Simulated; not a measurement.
# Charge state 0 of C_N in AlN (P6_3mc), part 2 of 2

Aim: the structure, spin and electronic states of C_N in AlN (P6_3mc) with charge 0. The model is a cell of 72 host atoms with 1 N taken out and 1 C put in.

Plane-wave PAW DFT, r2SCAN and PBEsol; relaxation and single points of a defect supercell.

So far: The starting structure; Relaxation, r2SCAN.

## Step 2: Relaxation, r2SCAN (continued)

Level of this step: plane-wave PAW DFT, r2SCAN; relaxation of all atoms of a defect supercell.

Relaxation path:

```
step  energy less that of the first step (eV)  largest force component (eV/Å)
   1                                   0.0000                          2.0695
   2                                  -1.5214                          1.0284
   3                                  -1.7709                          1.8911
   4                                  -2.0939                          0.4361
   5                                  -2.1066                          0.0304
   6                                  -2.1069                          0.0118
```

The atoms that moved most (Å, from the sites as typed, ahead of the random displacement, the mean shift of all atoms taken out):

```
atom      dx      dy      dz  length
Al34  -0.056   0.031   0.064   0.091
Al33   0.057  -0.036  -0.052   0.085
Al26  -0.033  -0.063  -0.025   0.075
Al58   0.039   0.060  -0.020   0.074
 N40  -0.028   0.016   0.052   0.061
 C35  -0.026   0.018   0.050   0.059
  N3  -0.032  -0.026  -0.013   0.043
 N67   0.007   0.040  -0.013   0.042
```

The largest force component ends at 0.0118 eV/Å, within the tolerance of 0.02 eV/Å. The energy fell by 2.11 eV, counted from the randomly displaced start.

Neighbours of C35 at the end:

```
atom  distance (Å)
Al34         1.924
Al58         1.942
Al26         1.944
Al33         2.004
Al37         3.002
 N32         3.034
 N64         3.036
 N36         3.057
 N40         3.070
 N43         3.103
 N11         3.106
```

## Step 3: Single point on the relaxed structure

Defect states can disperse in a cell of this size, so the energy is taken again at a 2×2×2 shifted mesh, on the relaxed structure. This run also reports how far each state near the gap is spread, and the spin density at the nuclei.

The sampling is now a 2×2×2 shifted mesh.

q0_M1.point/input.yaml

```yaml
crystal:
  checkpoint: "../q0_M1.relax.run"
  host: checkpoint
basis:
  ecutwfc: 500
  xc_grid: 2
hamiltonian:
  xc: r2scan
kpoints:
  mp_grid: { grid: [2, 2, 2], shift: [0.5, 0.5, 0.5] }
magnetization:
  spin_polarized: true
  initial_magnetization: 1
  spin_locking: { lock_magnetization: hard }
scf:
  occupations: { method: fermi_dirac, width: 0.01 }
  max_iter: 100
output:
  forces: true
  eigenvalues: true
  charged_corrections:
    epsilon: [4.48, 4.48, 4.71]
    static_epsilon: [8.13, 8.13, 9.66]
    defect_position: [0.555556, 0.444444, 0.440398]
  eigenstates: { localisation: true }
  populations: true
  efg: {}
  band_densities: [{ bands: [v1, v1] }, { bands: [c1, c1] }]
  write_density: true
  write_potential: true
  volumetric_format: npy
checkpoint:
  read: "../q0_M1.relax.run"
  write: "../q0_M1.point.run"
  compress: false
  write_wavefunctions: false
  write_every: 100000
```

Launch:

```
> dft run input.yaml --threads 4 --pin off --max-ram 7536MiB --backend cpu --events-out ev --progress --plain --runs-dir out
```

Numbers of over 12 decimals in the logs are rounded to 6 here.

Output:

```text
[...]
crystal.checkpoint: the structure is that of <dir>, a `relax` run, at its step 6: its result, under r2scan at a charge of 0 e; 72 atoms read, 0 with a starting moment; crystal.structure_sha256 for this input is
[...]
Crystal: 72 atoms, lattice volume = 749.039 Å³
Basis set: ecut = 500 eV, 18913 PW (Γ), exchange–correlation on 144×144×150 points (8 copies of the dense FFT grid, shifted against one another)
Bands: 216, of which v1, the nominal top of the filled ones, is band 144 counted from 1 (143 counted from 0)
Symmetry: 1 space group operations
[...]
k-points: 4 of 8 (time reversal used)
[...]
Stability of the state it starts from, as read at its close in the collinear treatment: not read, because the mixer in use, unlike msr1, does not test its closes by its own steps (another_mixer); its run was given moments
Starting moments: Σ|m| = 1 μB on 72 of 72 sites; this step starts from the density that it was given
[...]
SCF iter   9: F=-33287.182422 eV  HF=-33287.182422 eV  |F-HF|=8.46e-9  |Δ(HF+E_count)|=   1.45e-8  Δρ=1.11e-6 (↑1.11e-6 ↓9.38e-7)  dr2=2.57e-8  dr2_τ=1.32e-10  dr2_m=4.64e-10  M=1.000 μB ∫|m|=1.161 μB  ethr=3.48e-11  ⟨swp⟩=8.6  Hψ=8524  notcnv=0
SCF 1 converged in 9 iterations: F = -33287.182422 eV  dr2 = 2.57e-8
[...]
this state was not tested for a lower state beside it, because the mixer in use, unlike msr1, does not test its closes by its own steps (another_mixer; see scf.mixing.algorithm and scf.lower_state_search)
SCF converged after 9 iterations
Magnetization: 1.0000 μB (144.0000 up, 143.0000 down)
Absolute magnetization: 1.1642 μB (∫|ρ↑−ρ↓|, with the PAW one-centre terms)
[...]
Per-site moments (μB) at R_I (Å): [(-3.745595979094812e-5, 0.776552), (1.0037446002374288e-5, 0.778291), (-0.00198264, 0.769787), [... 69 left out ...]
Free energy (F): -33287.182422 eV
[...]
Internal energy: -33287.182422 eV  (E = F + TS)
E sigma→0 (E₀):  -33287.182422 eV
Fermi energy:    7.801724 (↑ 9.839275, ↓ 7.801724) eV
[...]
--- Forces (eV/Å), atoms counted from 1 ---
  atom   1  Al     0.02993136    -0.01943045    -0.01902045
  atom   2  Al    -0.03645542     0.01779845    -0.01785215
  [... 23 atoms left out ...]
  atom  26  Al    -0.02729764     0.02221245    -0.01335144
  [... 1 atom left out ...]
  atom  28  N     -0.03528530     0.03433972     0.02663561
  [... 3 atoms left out ...]
  atom  32  N     -0.03664692     0.03125522     0.02694111
  atom  33  Al     0.02891973    -0.01205776    -0.04117193
  atom  34  Al    -0.02711556     0.01895435    -0.03438114
  atom  35  C      0.03417117    -0.02477551     0.03213303
  atom  36  N     -0.03336304     0.01494215     0.02582130
  atom  37  Al     0.03037230    -0.02132080    -0.01404186
  [... 20 atoms left out ...]
  atom  58  Al    -0.02968438     0.01495068    -0.01913332
  [... 5 atoms left out ...]
  atom  64  N     -0.04445899     0.01528943     0.02012829
  [... 8 atoms left out ...]
  max |Σ_I F_I| component: 2.45e-2 eV/Å
--- PAW observables at the nuclei: V_zz in 10²¹ V/m², potentials from the cell's mean, atoms counted from 1 ---
  [... 50 lines on atoms farther from the defect left out ...]
  atom  26  Al V_zz =    +1.164562   η = 0.1161   by run symmetry: allowed
            electrostatic potential = -1231.184548 V   contact ρ = 10064.240042 e/Å³   contact ρ_s (e/Å³): all electrons +0.000284, valence -0.010500
  [... 2 lines on atoms farther from the defect left out ...]
  atom  28  N  V_zz =    -0.208870   η = 0.9609   by run symmetry: allowed
[...]
atom  32  N  V_zz =    +0.520766   η = 0.4027   by run symmetry: allowed
[...]
atom  33  Al V_zz =    +2.045293   η = 0.4348   by run symmetry: allowed
[...]
atom  34  Al V_zz =    -1.331918   η = 0.1844   by run symmetry: allowed
[...]
atom  35  C  V_zz =    +5.777781   η = 0.0208   by run symmetry: allowed
[...]
atom  36  N  V_zz =    +0.962205   η = 0.3221   by run symmetry: allowed
[...]
atom  37  Al V_zz =    +0.868065   η = 0.3262   by run symmetry: allowed
[...]
atom  58  Al V_zz =    +1.181948   η = 0.1454   by run symmetry: allowed
[...]
atom  64  N  V_zz =    +0.453083   η = 0.4635   by run symmetry: allowed
[...]
--- Band table (eV; the first three rows and the last of 8) ---
[...]
[... further k-points left out ...]
--- Löwdin populations: 72 sites ---
  site symbol       q [e]    m [muB]
     0     Al      1.8421    -0.0005
     1     Al      1.8397     0.0000
  [... 23 atoms left out ...]
    25     Al      1.8903     0.0023
  [... 1 atom left out ...]
    27      N      6.0790     0.0141
  [... 3 atoms left out ...]
    31      N      6.0613     0.0571
    32     Al      1.8733     0.0381
    33     Al      1.8945    -0.0116
    34      C      5.0521     0.6736
    35      N      6.0545     0.0758
    36     Al      1.8415    -0.0054
  [... 20 atoms left out ...]
    57     Al      1.8913    -0.0000
  [... 5 atoms left out ...]
    63      N      6.0628     0.0536
  [... 8 atoms left out ...]
  spilling = 0.008794 (of n_electrons = 287.000000)
--- Band densities, each state counted as filled ---
  window                                       electrons  max residual (eV)  cut levels
  bands: [v1, v1]                    1.000000 + 1.000000             2.3e-4           0
  bands: [c1, c1]                    1.000000 + 1.000000             1.1e-4           0
```

It took 3 min on 4 threads of Arm Neoverse V1, shared host; peak memory 4.6 GiB; 12 min of CPU time.

Reading the cycles: dr2 is the Hartree energy of the density residual (eV), the measure of convergence; HF is the Harris–Foulkes estimate of the energy, which meets the free energy F at convergence.

Under r2SCAN at a 2×2×2 shifted mesh the largest force component on this structure is 0.05 eV/Å.

States next to the filling edge at the first k-point, on the run's own zero (eigenstates.tsv). The participation number counts the atoms that a state is spread over, of 72; bands count from 0.

```
spin  band  energy (eV)  occupation  participation  largest share on  share
down   137        6.433        1.00           37.8               N39   0.08
down   138        6.461        1.00           43.4               N56   0.04
down   139        6.542        1.00           37.6               N12   0.05
down   140        6.623        1.00           40.1               N55   0.04
down   141        7.073        1.00            5.2               C35   0.42
down   142        7.226        1.00            5.4               C35   0.40
down   143        8.285        0.00            3.9               C35   0.48
down   144       12.856        0.00           67.5              Al17   0.02
down   145       12.879        0.00           69.1              Al30   0.02
down   146       13.084        0.00           67.7               N72   0.02
down   147       13.159        0.00           66.8               Al6   0.03
  up   138        6.438        1.00           43.1               N52   0.04
  up   139        6.527        1.00           38.8               N48   0.05
  up   140        6.596        1.00           37.6               N51   0.05
  up   141        6.775        1.00           12.5               C35   0.24
  up   142        6.907        1.00            6.3               C35   0.38
  up   143        7.068        1.00            6.2               C35   0.37
  up   144       12.850        0.00           67.6              Al17   0.02
  up   145       12.871        0.00           69.1              Al30   0.02
  up   146       13.069        0.00           67.9               N72   0.02
  up   147       13.145        0.00           69.3               Al6   0.02
  up   148       13.166        0.00           67.5              Al34   0.02
```

Under r2SCAN at the first k-point of a 2×2×2 shifted mesh, the highest filled state is spin down, spread over 5 of 72 atoms, and the lowest empty one, 1.06 eV above it, is spin down, spread over 4 of 72 atoms.

Valence electrons by atom (Löwdin), nearest atoms first, with the excess over far atoms of the same element, which can also hold differences between inequivalent host sites (the log counts sites from 0):

```
atom  distance from the centre (Å)  electrons  excess
 C35                          0.06      5.052       -
Al26                          1.94      1.890   0.042
Al58                          1.95      1.891   0.043
Al33                          1.95      1.873   0.025
Al34                          1.97      1.894   0.047
 N36                          3.03      6.054  -0.027
Al37                          3.05      1.841  -0.006
 N32                          3.06      6.061  -0.020
```

The largest moments in the atoms' spheres: C35 0.38, N36 0.06, N32 0.04, N64 0.04, Al33 0.02, N60 0.01 μB.

Isotropic hyperfine couplings from the contact spin densities (Fermi contact term with core polarisation, no dipolar part), the largest:

```
atom  isotope  distance from the centre (Å)  contact spin density (e/Å³)  A (MHz)
Al33     27Al                          1.95                        0.274     47.3
 C35      13C                          0.06                        0.257     42.8
Al34     27Al                          1.97                       -0.109    -18.8
 N36      14N                          3.03                        0.188      9.0
Al38     27Al                          4.74                       0.0433      7.5
 N32      14N                          3.06                        0.126      6.1
 N64      14N                          3.07                        0.117      5.6
Al58     27Al                          1.95                      -0.0244     -4.2
Al37     27Al                          3.05                       0.0229      4.0
Al42     27Al                          4.78                       0.0118      2.0
```

Spin density in the ac plane at fractional y = 0.444, through the centre, with atoms of Al and N and C within 0.45 Å of it.

Values in e/Å³, 13 rows by 16 columns, each cell a mean:
```
0.00 0.00 0.00 0.00 0.00 0.00 0.00 0.00 0.00 0.00 0.00 0.00 0.00 0.00 0.00 0.00
0.00 0.00 0.00 0.00 0.00 0.00 0.00 0.00 0.00 0.00 0.00 0.00 0.00 0.00 0.00 0.00
0.00 0.00 0.00 0.00 0.00 0.00 0.00 0.00 0.00 0.00 0.00 0.00 0.00 0.00 0.00 0.00
0.00 0.00 0.00 0.00 0.00 0.00 0.00 0.00 0.00 0.00 0.00 0.00 0.00 0.00 0.00 0.00
0.00 0.00 0.00 0.00 0.00 0.00 0.00 0.00 0.00 0.00 0.00 0.00 0.00 0.00 0.00 0.00
0.00 0.00 0.00 0.00 0.00 0.00 0.00 0.00 0.03 0.06 0.03 0.00 0.00 0.00 0.00 0.00
0.00 0.00 0.00 0.00 0.00 0.00 0.00 0.00 0.12 0.37 0.12 0.02 0.00 0.00 0.00 0.00
0.00 0.00 0.00 0.00 0.01 0.00 0.01 0.08 0.34 0.15 0.01 0.00 0.00 0.01 0.01 0.01
0.00 0.00 0.00 0.00 0.00 0.00 0.00 0.04 0.14 0.09 0.01 0.00 0.00 0.00 0.00 0.00
0.00 0.00 0.00 0.00 0.00 0.00 0.00 0.00 0.01 0.00 0.00 0.00 0.00 0.00 0.00 0.00
0.00 0.00 0.00 0.00 0.00 0.00 0.00 0.00 0.00 0.00 0.00 0.00 0.00 0.00 0.00 0.00
0.00 0.00 0.00 0.00 0.00 0.00 0.00 0.00 0.00 0.00 0.00 0.00 0.00 0.00 0.00 0.00
0.00 0.00 0.00 0.00 0.00 0.00 0.00 0.00 0.00 0.00 0.00 0.00 0.00 0.00 0.00 0.00
```
Columns run along a (9.3 Å), rows up along c (10.0 Å). Atoms in or near the plane, at fractional coordinates: Al at (0.22, 0.25), N at (0.22, 0.44), Al at (0.22, 0.75), N at (0.22, 0.94), Al at (0.56, 0.24), C at (0.55, 0.45), Al at (0.56, 0.75), N at (0.56, 0.94), Al at (0.89, 0.25), N at (0.89, 0.44), Al at (0.89, 0.75), N at (0.89, 0.94).

Electrostatic potential energy in the ac plane at fractional y = 0.444, through the centre, with atoms of Al and N and C within 0.45 Å of it. With pseudopotentials it is smooth inside the atoms' cores, unlike the true potential.

Values in eV, 13 rows by 16 columns, each cell a mean:
```
  4   4  -4 -38 -23   5   3   4 -29 -34   2   3   5 -17 -39  -9
 10  10   6 -11  -2   9  10   9  -7  -9   8  10  10   0 -13   4
  8   8  -3  -3  -5   5   9   2  -4  -4   1   9   6  -5  -3  -4
  7   8  -4  -2  -5   4   9   0  -3  -3  -1   9   5  -5  -1  -5
 10  10   7   2   4   9  10   8   2   2   8  10  10   5   1   6
  6   5   9  10  10   7   5   9  10  10   9   7   7  10  10   9
  1   1   1 -20  -7   4   1   5 -17 -19   4   2   4  -4 -20   0
  8   8  -1 -31 -15   9   9   6 -24 -24   6   9   9 -11 -33  -5
  9  10   4  -3   0   8  10   7  -1  -2   6  10   9   1  -4   2
  7   8  -5   1  -4   2   9   1  -4   0  -4   8   5  -6   2  -6
  8   9   1  -4  -3   6   9   5  -4  -5   1   9   8  -2  -5  -1
  9   9   9   9   9   9   9   9   8   8   9   9   9   9   8   9
  2   1   7   4   7   4   0   5   6   6   7   0   3   7   4   8
```
Columns run along a (9.3 Å; values clipped at the 3rd and 97th percentile), rows up along c (10.0 Å). Atoms in or near the plane, at fractional coordinates: Al at (0.22, 0.25), N at (0.22, 0.44), Al at (0.22, 0.75), N at (0.22, 0.94), Al at (0.56, 0.24), C at (0.55, 0.45), Al at (0.56, 0.75), N at (0.56, 0.94), Al at (0.89, 0.25), N at (0.89, 0.44), Al at (0.89, 0.75), N at (0.89, 0.94).

Valence density in the ac plane at fractional y = 0.444, through the centre, with atoms of Al and N and C within 0.45 Å of it. It is the smooth field of the valence electrons, not physical close to the nuclei.

Ten even steps from '0' (0.1 e/Å³) to '9' (3.5 e/Å³), each cell a mean:
```
00014885100025873100137962
00014995100026994100038972
00002552000013552000014541
00000110000001110000001110
00000000000000000000000000
00000000000000000000000000
11100000011100000011000000
11100000011000000011000000
00000000000000000000000000
00000000000000000000000000
00000000000000000000000000
00001331000012211000012321
00014884100024442100037962
00015995100013442100038972
00002552000002221000014541
00000110000000110000001110
00000000000000000000000000
00000000000000000000000000
11100000011100000011100000
11100000011100000011100000
00000000000000000000000000
00000000000000000000000000
00000000000000000000000000
00001331000012221000012321
```
Columns run along a (9.3 Å), rows up along c (10.0 Å). Atoms in or near the plane, at fractional coordinates: Al at (0.22, 0.25), N at (0.22, 0.44), Al at (0.22, 0.75), N at (0.22, 0.94), Al at (0.56, 0.24), C at (0.55, 0.45), Al at (0.56, 0.75), N at (0.56, 0.94), Al at (0.89, 0.25), N at (0.89, 0.44), Al at (0.89, 0.75), N at (0.89, 0.94).

## Step 4: Single point, PBEsol

PBEsol on the same structure is run to see how far the result rests on the functional, though not on the errors that semilocal functionals share; the sampling changes too, to one point at (¼, ¼, ¼), so differences hold both changes.

The sampling is now one point at (¼, ¼, ¼).

q0_M1.pbesol/input.yaml

```yaml
crystal:
  checkpoint: "../q0_M1.relax.run"
  host: checkpoint
basis:
  ecutwfc: 420
  xc_grid: 2
hamiltonian:
  xc: pbesol
kpoints:
  mp_grid: { grid: [1, 1, 1], shift: [0.25, 0.25, 0.25] }
magnetization:
  spin_polarized: true
  initial_magnetization: 1
  spin_locking: { lock_magnetization: hard }
scf:
  occupations: { method: fermi_dirac, width: 0.01 }
  max_iter: 100
output:
  forces: true
  eigenvalues: true
  charged_corrections:
    epsilon: [4.48, 4.48, 4.71]
    static_epsilon: [8.13, 8.13, 9.66]
    defect_position: [0.555556, 0.444444, 0.440398]
checkpoint:
  write: "../q0_M1.pbesol.run"
  compress: false
  write_wavefunctions: false
  write_every: 100000
```

Output:

```text
[...]
Crystal: 72 atoms, lattice volume = 749.039 Å³
Basis set: ecut = 420 eV, 14685 PW (Γ), exchange–correlation on 128×128×144 points (8 copies of the dense FFT grid, shifted against one another)
Bands: 216, of which v1, the nominal top of the filled ones, is band 144 counted from 1 (143 counted from 0)
Symmetry: 1 space group operations
[...]
k-points: 1
[...]
Starting moments: Σ|m| = 1 μB on 1 of 72 sites
[...]
SCF iter   1: F=—  HF=-32527.445728 eV  |F-HF|=—  |Δ(HF+E_count)|=         —  Δρ=6.53e-2 (↑6.52e-2 ↓6.53e-2)  dr2=1.62e2  dr2_m=1.72e-1  M=1.000 μB ∫|m|=1.111 μB  β_m=0.30  ethr=3.10e-3  ⟨swp⟩=6.0  Hψ=1671  notcnv=0  defer=87
[...]
E sigma→0 (E₀):  -32478.681748 eV
Fermi energy:    7.630318 (↑ 9.726333, ↓ 7.630318) eV
[...]
--- Forces (eV/Å), atoms counted from 1 ---
  atom   1  Al     0.01534428     0.01660305     0.02103348
  atom   2  Al     0.02543752     0.01041945    -0.02002293
  [... 23 atoms left out ...]
  atom  26  Al     0.03762099     0.14950771    -0.03959332
  [... 1 atom left out ...]
  atom  28  N     -0.00213914    -0.04671229    -0.02598769
  [... 3 atoms left out ...]
  atom  32  N      0.00078214    -0.02288750     0.06148854
  atom  33  Al    -0.02388034     0.02025594     0.17135244
  atom  34  Al     0.09827689    -0.06087849    -0.09945695
  atom  35  C      0.01271287    -0.01398107    -0.01811534
  atom  36  N     -0.03101815     0.02138473    -0.03640841
  atom  37  Al    -0.00537887     0.00751654    -0.07962906
  [... 20 atoms left out ...]
  atom  58  Al    -0.10331667    -0.10670066    -0.04303852
  [... 5 atoms left out ...]
  atom  64  N      0.01733647     0.00971107     0.06509149
  [... 8 atoms left out ...]
  max |Σ_I F_I| component: 6.66e-5 eV/Å
--- Band table (eV) ---
[...]
[key lines of the parts left out:]
SCF converged after 12 iterations
Magnetization: 1.0000 μB (144.0000 up, 143.0000 down)
Free energy (F): -32478.681748 eV
```

Elapsed: 31 s, on 4 threads; peak memory 1.9 GiB; 2 min of CPU time.

Under PBEsol at one point at (¼, ¼, ¼) the largest force component on this structure is 0.17 eV/Å, so it isn't at rest in these settings. Filled and empty levels lie 0.43 eV apart, against 1.06 eV under r2SCAN at the same k-points.

The largest moments in the atoms' spheres: C35 0.34, N36 0.06, N32 0.05, N64 0.04, Al33 0.01, N60 0.01 μB.

From the caveats of place-levels on the r2SCAN run of this state at a 2×2×2 shifted mesh, each cut to its opening words:

- charge 0 (1 μB): flagged: stability check not made

## Step 5: Results

| Property | Result |
| --- | --- |
| charge | 0 |
| total moment | 1.00 μB, locked in the input |
| energy gained in the first finished relaxation of this state as set up | 2.11 eV, from the randomly displaced start |
| largest displacement from the ideal sites (r2SCAN) | 0.09 Å |
| neighbours of C35 (r2SCAN) | Al 1.92, Al 1.94, Al 1.94, Al 2.00, Al 3.00, N 3.03, N 3.04, N 3.06, N 3.07 Å |
| move of C35 off its site | 0.06 Å |
| highest filled state at the first k-point | spin down, spread over 5 of 72 atoms |
| lowest empty state at the first k-point | 1.06 eV above it, spin down, spread over 4 of 72 atoms |
| largest moment in an atom's sphere | 0.38 μB on C35 |
| largest contact hyperfine coupling | 47 MHz (27Al, Al33) |
| largest moment in an atom's sphere | 0.34 μB on C35 |

What this shows: At charge 0 the cell relaxes by 2.11 eV from its start (a figure that depends in part on that start) in its first finished relaxation; after the last one (r2SCAN) atoms stand up to 0.09 Å from the ideal sites; at the first k-point the highest filled state is spread over 5 of 72 atoms and the lowest empty one lies 1.06 eV above it. place-levels (r2SCAN) holds charge 0 at 1 μB, and puts (+1/0) at 0.21 eV and (0/−1) at 1.22 eV above the valence top, with a gap of 4.88 eV. The energy fell by 2.107 eV from the randomly displaced start; against the sites as typed, Al34 ends farthest off, by 0.09 Å, once the mean shift is taken out. Keep in mind: r2SCAN makes the gap too small and tends to spread out bound carriers.

[Logs are printed without paths, hosts, clocks, repeated set-up lines and the standing remarks that a program may print on its own settings, such as how far it seeks lower states.]

[Hosts, paths, dates, database ids (printed as entryN), source tags and the programs' standing remarks are cut or masked in the printed files.]

[A defect's name tells the site on which it was built; relaxed atoms can leave that site.]

[For some hosts the program warned that the k-mesh of the response run may be too coarse for force constants and the static dielectric constant; such warnings are not shown here.]
